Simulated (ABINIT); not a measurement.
**AlN (P6_3mc): G0W0 in ABINIT against the wavefunction cutoff in GW**

How does the gap of AlN (P6_3mc) converge in the wavefunction cutoff in GW?

Main program and level: ABINIT 10.8.3; PBE and many-body steps on it, plane waves.

The database entry behind the starting cell differs from later determinations by our own check (inner coordinate u about 0.002 short), so it need not match the best structure at ambient conditions.

## (1) Set-up

The structure is hexagonal, space group P6_3mc (No. 186). Conventional cell: a = 3.113 Å, b = 3.113 Å, c = 4.981 Å, α = 90.00°, β = 90.00°, γ = 120.00°. Nearest to Al lie 4 N at 1.89 Å. Nearest to N lie 4 Al at 1.89 Å. Farther neighbours and most contacts between anions are not listed.

The cell and positions come from the Crystallography Open Database and are kept as given unless a step says otherwise.

## (2) Screening, 6×6×4 mesh, 75 bands, screening to 163.3 eV

This step: ABINIT 10.8.3; RPA screening on PBE, plane waves, norm-conserving pseudopotentials.

The RPA dielectric matrix is built and inverted for each q.

run.abi reads:

```
acell 3*1.0 Angstrom
rprim 
  3.113000000011 -0.000000000003 0.000000000000
  -1.556500000003 2.695937081992 0.000000000000
  0.000000000000 0.000000000000 4.981000000000
ntypat 2
znucl 13 7
natom 4
typat 1 1 2 2
xred 
  0.333333333333 0.666666666667 0.000000000000
  0.666666666667 0.333333333333 0.500000000000
  0.333333333333 0.666666666667 0.380000000000
  0.666666666667 0.333333333333 0.880000000000
pp_dirpath "pseudos"
pseudos "Al.upf, N.upf"
ecut 36
ngkpt 6 6 4
nshiftk 1
shiftk 0 0 0
kptopt 1
chksymbreak 0
istwfk *1
occopt 1
irdwfk 1
optdriver 3
nband 75
ecuteps 6
inclvkb 2
awtr 1
symchi 1
ecutwfn 10.8
indata_prefix "in"
outdata_prefix "out"
tmpdata_prefix "tmp"
```

Launch:

```bash
$ OMP_NUM_THREADS=1 mpirun -n 4 abinit run.abi > log
```

The log of the run:

```text
.Version 10.8.3 of ABINIT. v10.8.2 released Aug 2026.

 Symmetries : space group P6_3 m c (#186); Bravais hP (primitive hexag.)
[... echo of the input left out ...]
== DATASET  1 ==================================================================
-   mpi_nproc: 4, omp_nthreads: 1 (-1 if OMP is not activated)

--- !DatasetInfo
iteration_state: {dtset: 1, }
dimensions: {natom: 4, nkpt: 21, mband: 75, nsppol: 1, nspinor: 1, nspden: 1, mpw: 494, }
cutoff_energies: {ecut:  10.8, pawecutdg:  -1.0, }
electrons: {nelect:   1.60000000E+01, charge:   0.00000000E+00, occopt:   1.00000000E+00, tsmear:   1.00000000E-02, }

 SCREENING: Calculation of the susceptibility and dielectric matrices

 Based on a program developped by R.W. Godby, V. Olevano, G. Onida, and L. Reining.
 Incorporated in ABINIT by V. Olevano, G.-M. Rignanese, and M. Torrent.
.Using double precision arithmetic ; gwpc =  8

[... cell and pseudopotentials left out ...]
--------------------------------------------------------------------------------

 ==== K-mesh for the wavefunctions ====
 Number of points in the irreducible wedge :    21
[... list of points left out ...]
 Together with 12 symmetry operations and time-reversal symmetry
 yields   144 points in the full Brillouin Zone.

 ==== Q-mesh for the screening function ====
 Number of points in the irreducible wedge :    21
[... list of points left out ...]
 Together with 12 symmetry operations and time-reversal symmetry
 yields   144 points in the full Brillouin Zone.

 setmesh: FFT mesh size selected  =    18x   18x   30
          total number of points  =         9720

 vcoul_init : cutoff-mode = AUXILIARY_FUNCTION
 q-points for optical limit:   1
     1)      0.000010    0.000020    0.000030

- screening: taking advantage of time-reversal symmetry
- Maximum band index for partially occupied states nbvw = 8
- Remaining bands to be divided among processors   nbcw = 67
- Number of bands treated by each node ~16

 Number of electrons calculated from density =   15.9250; Expected =   16.0000
 average of density, n =  0.056452
 r_s =    1.6171
 omega_plasma =   22.9189 [eV]

 calculating chi0 at frequencies [eV] :
  1    0.000000E+00    0.000000E+00
  2    0.000000E+00    2.291894E+01

--------------------------------------------------------------------------------
  q-point number  1        q = ( 0.000000, 0.000000, 0.000000) [r.l.u.]
--------------------------------------------------------------------------------
[... chi0 elements left out ...]
 For q-point:  0.000010 0.000020 0.000030
  dielectric constant =   4.3512
  dielectric constant without local fields =   4.7852

  Average fulfillment of the sum rule on Im[epsilon] for q-point    1 :     72.14  [%]
[... wings left out ...]
  q-point number  2        q = ( 0.166667, 0.000000, 0.000000) [r.l.u.]
--------------------------------------------------------------------------------
[... chi0 elements left out ...]
  Average fulfillment of the sum rule on Im[epsilon] for q-point    2 :     85.06  [%]

 [... 19 further q-points ...]
```

Wall time 47 s (4 MPI ranks of Intel Xeon Platinum 8375C at 2.90GHz (Ice Lake), shared host); peak memory 0.61 GiB; 3.2 min of CPU time.

This step gave:

```
ε∞ with local fields, on this mesh, along the program's q direction : 4.351
the same without local fields                                       : 4.785
plasma frequency                                                    : 22.92 eV
plane waves in the screening matrix                                 : 197
```

Local fields lower ε∞ by 9 %.

## (3) 10.8 Ha

This step: G0W0 on PBE, plane waves, norm-conserving pseudopotentials.

Changes to run.abi since step 2:

```diff
@@ -25,8 +25,15 @@
 irdwfk 1
-optdriver 3
+optdriver 4
 nband 75
+gwcalctyp 0
+ecutsigx 10.8
+symsigma 1
+nkptgw 1
+kptgw 
+  0.0000000000 0.0000000000 0.0000000000
+bdgw 
+  6 10
 ecuteps 6
-inclvkb 2
-awtr 1
-symchi 1
+irdscr 1
+ppmodel 1
 ecutwfn 10.8
```

The log of the run:

```text
.Version 10.8.3 of ABINIT. v10.8.2 released Aug 2026.

 Symmetries : space group P6_3 m c (#186); Bravais hP (primitive hexag.)
[... echo of the input left out ...]
== DATASET  1 ==================================================================
-   mpi_nproc: 4, omp_nthreads: 1 (-1 if OMP is not activated)

--- !DatasetInfo
iteration_state: {dtset: 1, }
dimensions: {natom: 4, nkpt: 21, mband: 75, nsppol: 1, nspinor: 1, nspden: 1, mpw: 494, }
cutoff_energies: {ecut:  10.8, pawecutdg:  -1.0, }
electrons: {nelect:   1.60000000E+01, charge:   0.00000000E+00, occopt:   1.00000000E+00, tsmear:   1.00000000E-02, }

 SIGMA: Calculation of the GW corrections

 Based on a program developped by R.W. Godby, V. Olevano, G. Onida, and L. Reining.
 Incorporated in ABINIT by V. Olevano, G.-M. Rignanese, and M. Torrent.
.Using double precision arithmetic ; gwpc =  8

[... cell and pseudopotentials left out ...]
--------------------------------------------------------------------------------

 ==== K-mesh for the wavefunctions ====
 Number of points in the irreducible wedge :    21
[... list of points left out ...]
 Together with 12 symmetry operations and time-reversal symmetry
 yields   144 points in the full Brillouin Zone.

 ==== Q-mesh for screening function ====
 Number of points in the irreducible wedge :    21
[... list of points left out ...]
 Together with 12 symmetry operations and time-reversal symmetry
 yields   144 points in the full Brillouin Zone.

 vcoul_init : cutoff-mode = AUXILIARY_FUNCTION
 q-points for optical limit:   1
     1)      0.000010    0.000020    0.000030
 setmesh: FFT mesh size selected  =    18x   18x   30
          total number of points  =         9720

 Number of electrons calculated from density =   15.9250; Expected =   16.0000
 average of density, n =  0.056452
 r_s =    1.6171
 omega_plasma =   22.9189 [eV]

 === KS Band Gaps ===
  >>>> For spin  1
   Minimum direct gap =   4.2205 [eV], located at k-point      :   0.0000  0.0000  0.0000
   Fundamental gap    =   4.2205 [eV], Top of valence bands at :   0.0000  0.0000  0.0000
                                       Bottom of conduction at :   0.0000  0.0000  0.0000
 SIGMA fundamental parameters:
 PLASMON POLE MODEL  1
 number of plane-waves for SigmaX                  487
 number of plane-waves for SigmaC and W            197
 number of plane-waves for wavefunctions           487
 number of bands                                    75
 number of independent spin polarizations            1
 number of spinorial components                      1
 number of k-points in IBZ                          21
 number of q-points in IBZ                          21
 number of symmetry operations                      12
 number of k-points in BZ                          144
 number of q-points in BZ                          144
 number of frequencies for dSigma/dE                 9
 frequency step for dSigma/dE [eV]                0.25
 number of omega for Sigma on real axis              0
 max omega for Sigma on real axis  [eV]           0.00
 zcut for avoiding poles [eV]                     0.10

 EPSILON^-1 parameters (SCR file):
 dimension of the eps^-1 matrix on file            197
 dimension of the eps^-1 matrix used               197
 number of plane-waves for wavefunctions           487
 number of bands                                    75
 number of q-points in IBZ                          21
 number of frequencies                               2
 number of real frequencies                          1
 number of imag frequencies                          1

 matrix elements of self-energy operator (all in [eV])

 Perturbative Calculation

--- !SelfEnergy_ee
iteration_state: {dtset: 1, }
kpoint     : [   0.000,    0.000,    0.000, ]
spin       : 1
KS_gap     :    4.220
QP_gap     :    5.324
Delta_QP_KS:    1.103
data: !SigmaeeData |
     Band     E0 <VxcDFT>   SigX SigC(E0)      Z dSigC/dE  Sig(E)    E-E0       E
        6   5.135 -16.742 -20.549   3.329   0.794  -0.259 -17.121  -0.379   4.755
        7   5.135 -16.742 -20.549   3.329   0.794  -0.259 -17.121  -0.379   4.755
        8   5.314 -16.803 -20.522   3.291   0.795  -0.258 -17.144  -0.340   4.974
        9   9.535 -12.356  -7.906  -3.520   0.820  -0.219 -11.593   0.763  10.298
       10  11.990 -10.740  -5.732  -4.067   0.828  -0.207  -9.961   0.779  12.769

== END DATASET(S) ==============================================================
================================================================================

 -outvars: echo values of variables after computation  --------
           etotal      0.0000000000E+00
            nband          75
             nkpt          21
          spgroup         186
 [... the other variables as echoed above ...]

 Calculation completed.
```

The job ended after 5.6 s (4 MPI ranks; peak memory 0.56 GiB; 22 s of CPU time).

This step gave:

* G0W0 gap on the points computed: 5.324 eV
* starting gap on the mesh: 4.220 eV
* k of the valence top: 0, 0, 0
* k of the conduction bottom: 0, 0, 0
* Z at the valence top: 0.795
* Z at the conduction bottom: 0.82
* least direct G0W0 gap on the computed points: 5.324 eV

## (4) Screening, 6×6×4 mesh, 75 bands, screening to 163.3 eV

This step: RPA screening on PBE, plane waves, norm-conserving pseudopotentials.

Changes to run.abi since step 3:

```diff
@@ -25,16 +25,9 @@
 irdwfk 1
-optdriver 4
+optdriver 3
 nband 75
-gwcalctyp 0
-ecutsigx 10.8
-symsigma 1
-nkptgw 1
-kptgw 
-  0.0000000000 0.0000000000 0.0000000000
-bdgw 
-  6 10
 ecuteps 6
-irdscr 1
-ppmodel 1
-ecutwfn 10.8
+inclvkb 2
+awtr 1
+symchi 1
+ecutwfn 18
 indata_prefix "in"
```

The log of the run:

```text
.Version 10.8.3 of ABINIT. v10.8.2 released Aug 2026.

 Symmetries : space group P6_3 m c (#186); Bravais hP (primitive hexag.)
[... echo of the input left out ...]
== DATASET  1 ==================================================================
-   mpi_nproc: 4, omp_nthreads: 1 (-1 if OMP is not activated)

--- !DatasetInfo
iteration_state: {dtset: 1, }
dimensions: {natom: 4, nkpt: 21, mband: 75, nsppol: 1, nspinor: 1, nspden: 1, mpw: 1061, }
cutoff_energies: {ecut:  18.0, pawecutdg:  -1.0, }
electrons: {nelect:   1.60000000E+01, charge:   0.00000000E+00, occopt:   1.00000000E+00, tsmear:   1.00000000E-02, }

 SCREENING: Calculation of the susceptibility and dielectric matrices

 Based on a program developped by R.W. Godby, V. Olevano, G. Onida, and L. Reining.
 Incorporated in ABINIT by V. Olevano, G.-M. Rignanese, and M. Torrent.
.Using double precision arithmetic ; gwpc =  8

[... cell and pseudopotentials left out ...]
--------------------------------------------------------------------------------

 ==== K-mesh for the wavefunctions ====
 Number of points in the irreducible wedge :    21
[... list of points left out ...]
 Together with 12 symmetry operations and time-reversal symmetry
 yields   144 points in the full Brillouin Zone.

 ==== Q-mesh for the screening function ====
 Number of points in the irreducible wedge :    21
[... list of points left out ...]
 Together with 12 symmetry operations and time-reversal symmetry
 yields   144 points in the full Brillouin Zone.

 setmesh: FFT mesh size selected  =    15x   15x   30
          total number of points  =         6750

 vcoul_init : cutoff-mode = AUXILIARY_FUNCTION
 q-points for optical limit:   1
     1)      0.000010    0.000020    0.000030

- screening: taking advantage of time-reversal symmetry
- Maximum band index for partially occupied states nbvw = 8
- Remaining bands to be divided among processors   nbcw = 67
- Number of bands treated by each node ~16

 Number of electrons calculated from density =   15.9910; Expected =   16.0000
 average of density, n =  0.056686
 r_s =    1.6149
 omega_plasma =   22.9664 [eV]

 calculating chi0 at frequencies [eV] :
  1    0.000000E+00    0.000000E+00
  2    0.000000E+00    2.296636E+01

--------------------------------------------------------------------------------
  q-point number  1        q = ( 0.000000, 0.000000, 0.000000) [r.l.u.]
--------------------------------------------------------------------------------
[... chi0 elements left out ...]
 For q-point:  0.000010 0.000020 0.000030
  dielectric constant =   4.2459
  dielectric constant without local fields =   4.6748

  Average fulfillment of the sum rule on Im[epsilon] for q-point    1 :     72.52  [%]
[... wings left out ...]
  q-point number  2        q = ( 0.166667, 0.000000, 0.000000) [r.l.u.]
--------------------------------------------------------------------------------
[... chi0 elements left out ...]
  Average fulfillment of the sum rule on Im[epsilon] for q-point    2 :     84.83  [%]

 [... 19 further q-points ...]
```

It took 36 s on 4 MPI ranks; peak memory 0.55 GiB; 2.4 min of CPU time.

Numbers from this step:

```yaml
eps_infinity_with_local_fields_on_this_mesh_along_the_program_s_q_direction: 4.246
the_same_without_local_fields: 4.675
plasma_frequency: 22.97 eV
plane_waves_in_the_screening_matrix: 197
```

## (5) 18 Ha

The self-energy is evaluated for the states that the input lists, and the levels follow from it, in one-shot runs by the linearised quasiparticle equation.

This step: G0W0 on PBE, plane waves, norm-conserving pseudopotentials.

Changes to run.abi since step 4:

```diff
@@ -25,8 +25,15 @@
 irdwfk 1
-optdriver 3
+optdriver 4
 nband 75
+gwcalctyp 0
+ecutsigx 18
+symsigma 1
+nkptgw 1
+kptgw 
+  0.0000000000 0.0000000000 0.0000000000
+bdgw 
+  6 10
 ecuteps 6
-inclvkb 2
-awtr 1
-symchi 1
+irdscr 1
+ppmodel 1
 ecutwfn 18
```

The log of the run:

```text
.Version 10.8.3 of ABINIT. v10.8.2 released Aug 2026.

 Symmetries : space group P6_3 m c (#186); Bravais hP (primitive hexag.)
[... echo of the input left out ...]
== DATASET  1 ==================================================================
-   mpi_nproc: 4, omp_nthreads: 1 (-1 if OMP is not activated)

--- !DatasetInfo
iteration_state: {dtset: 1, }
dimensions: {natom: 4, nkpt: 21, mband: 75, nsppol: 1, nspinor: 1, nspden: 1, mpw: 1061, }
cutoff_energies: {ecut:  18.0, pawecutdg:  -1.0, }
electrons: {nelect:   1.60000000E+01, charge:   0.00000000E+00, occopt:   1.00000000E+00, tsmear:   1.00000000E-02, }

 SIGMA: Calculation of the GW corrections

 Based on a program developped by R.W. Godby, V. Olevano, G. Onida, and L. Reining.
 Incorporated in ABINIT by V. Olevano, G.-M. Rignanese, and M. Torrent.
.Using double precision arithmetic ; gwpc =  8

[... cell and pseudopotentials left out ...]
--------------------------------------------------------------------------------

 ==== K-mesh for the wavefunctions ====
 Number of points in the irreducible wedge :    21
[... list of points left out ...]
 Together with 12 symmetry operations and time-reversal symmetry
 yields   144 points in the full Brillouin Zone.

 ==== Q-mesh for screening function ====
 Number of points in the irreducible wedge :    21
[... list of points left out ...]
 Together with 12 symmetry operations and time-reversal symmetry
 yields   144 points in the full Brillouin Zone.

 vcoul_init : cutoff-mode = AUXILIARY_FUNCTION
 q-points for optical limit:   1
     1)      0.000010    0.000020    0.000030
 setmesh: FFT mesh size selected  =    20x   20x   36
          total number of points  =        14400

 Number of electrons calculated from density =   15.9910; Expected =   16.0000
[...]
number of q-points in IBZ                          21
 number of symmetry operations                      12
 number of k-points in BZ                          144
 number of q-points in BZ                          144
 number of frequencies for dSigma/dE                 9
 frequency step for dSigma/dE [eV]                0.25
 number of omega for Sigma on real axis              0
 max omega for Sigma on real axis  [eV]           0.00
 zcut for avoiding poles [eV]                     0.10

 EPSILON^-1 parameters (SCR file):
 dimension of the eps^-1 matrix on file            197
 dimension of the eps^-1 matrix used               197
 number of plane-waves for wavefunctions          1061
 number of bands                                    75
 number of q-points in IBZ                          21
 number of frequencies                               2
 number of real frequencies                          1
 number of imag frequencies                          1

 matrix elements of self-energy operator (all in [eV])

 Perturbative Calculation

--- !SelfEnergy_ee
iteration_state: {dtset: 1, }
kpoint     : [   0.000,    0.000,    0.000, ]
spin       : 1
KS_gap     :    4.220
QP_gap     :    5.462
Delta_QP_KS:    1.241
data: !SigmaeeData |
     Band     E0 <VxcDFT>   SigX SigC(E0)      Z dSigC/dE  Sig(E)    E-E0       E
        6   5.135 -16.962 -20.940   3.343   0.790  -0.265 -17.463  -0.501   4.633
        7   5.135 -16.962 -20.940   3.343   0.790  -0.265 -17.463  -0.501   4.633
        8   5.314 -17.073 -20.970   3.306   0.791  -0.265 -17.540  -0.467   4.848
        9   9.535 -12.498  -8.031  -3.521   0.819  -0.221 -11.723   0.775  10.310
       10  11.990 -10.823  -5.791  -4.068   0.828  -0.207 -10.025   0.798  12.789

== END DATASET(S) ==============================================================
================================================================================

 -outvars: echo values of variables after computation  --------
           etotal      0.0000000000E+00
            nband          75
             nkpt          21
          spgroup         186
 [... the other variables as echoed above ...]

 Calculation completed.
```

Elapsed: 6.2 s, on 4 MPI ranks; peak memory 0.66 GiB; 24 s of CPU time.

This step gave:

```yaml
g0w0_gap_on_the_points_computed: 5.462 eV
starting_gap_on_the_mesh: 4.220 eV
k_of_the_valence_top: 0, 0, 0
k_of_the_conduction_bottom: 0, 0, 0
z_at_the_valence_top: 0.791
z_at_the_conduction_bottom: 0.819
least_direct_g0w0_gap_on_the_computed_points: 5.462 eV
```

The gap on the mesh goes from 4.22 eV to 5.46 eV, a correction of +1.24 eV.

## (6) Screening, 6×6×4 mesh, 75 bands, screening to 163.3 eV

This step: RPA screening on PBE, plane waves, norm-conserving pseudopotentials.

Changes to run.abi since step 5:

```diff
@@ -25,16 +25,9 @@
 irdwfk 1
-optdriver 4
+optdriver 3
 nband 75
-gwcalctyp 0
-ecutsigx 18
-symsigma 1
-nkptgw 1
-kptgw 
-  0.0000000000 0.0000000000 0.0000000000
-bdgw 
-  6 10
 ecuteps 6
-irdscr 1
-ppmodel 1
-ecutwfn 18
+inclvkb 2
+awtr 1
+symchi 1
+ecutwfn 27
 indata_prefix "in"
```

The log of the run:

```text
.Version 10.8.3 of ABINIT. v10.8.2 released Aug 2026.

 Symmetries : space group P6_3 m c (#186); Bravais hP (primitive hexag.)
[... echo of the input left out ...]
== DATASET  1 ==================================================================
-   mpi_nproc: 4, omp_nthreads: 1 (-1 if OMP is not activated)

--- !DatasetInfo
iteration_state: {dtset: 1, }
dimensions: {natom: 4, nkpt: 21, mband: 75, nsppol: 1, nspinor: 1, nspden: 1, mpw: 1900, }
cutoff_energies: {ecut:  27.0, pawecutdg:  -1.0, }
[...]
--------------------------------------------------------------------------------
[... chi0 elements left out ...]
 For q-point:  0.000010 0.000020 0.000030
  dielectric constant =   4.2170
  dielectric constant without local fields =   4.6431

  Average fulfillment of the sum rule on Im[epsilon] for q-point    1 :     72.61  [%]
[... wings left out ...]
  q-point number  2        q = ( 0.166667, 0.000000, 0.000000) [r.l.u.]
--------------------------------------------------------------------------------
[... chi0 elements left out ...]
  Average fulfillment of the sum rule on Im[epsilon] for q-point    2 :     84.89  [%]

 [... 19 further q-points ...]
```

Elapsed: 68 s, on 4 MPI ranks; peak memory 0.77 GiB.

This step gave:

```
ε∞ with local fields, on this mesh, along the program's q direction : 4.217
the same without local fields                                       : 4.643
plasma frequency                                                    : 22.97 eV
plane waves in the screening matrix                                 : 197
```

[end of part 1 of 2]

[Paths, hosts, dates, memory and timing lines, banners, echoed tables and standing remarks are left out of the program output.]

[Logs are printed without paths, hosts, clocks, repeated set-up lines and the standing remarks that a program may print on its own settings, such as how far it seeks lower states.]

[Runs of the session that timed out or met a known fault of the program may be left out.]

[Hosts, paths, dates, database ids (printed as entryN), source tags and the programs' standing remarks are cut or masked in the printed files.]

[G0W0 gaps are taken among the corrected bands and points alone; a level outside them can change the order at an edge.]

[Where the unnamed code stands beside ABINIT at settings called matched, ABINIT's density can come from a denser mesh and the files from another edition; pairs whose starting gaps differed by over 0.03 eV were left out, so agreement reads better than it is.]
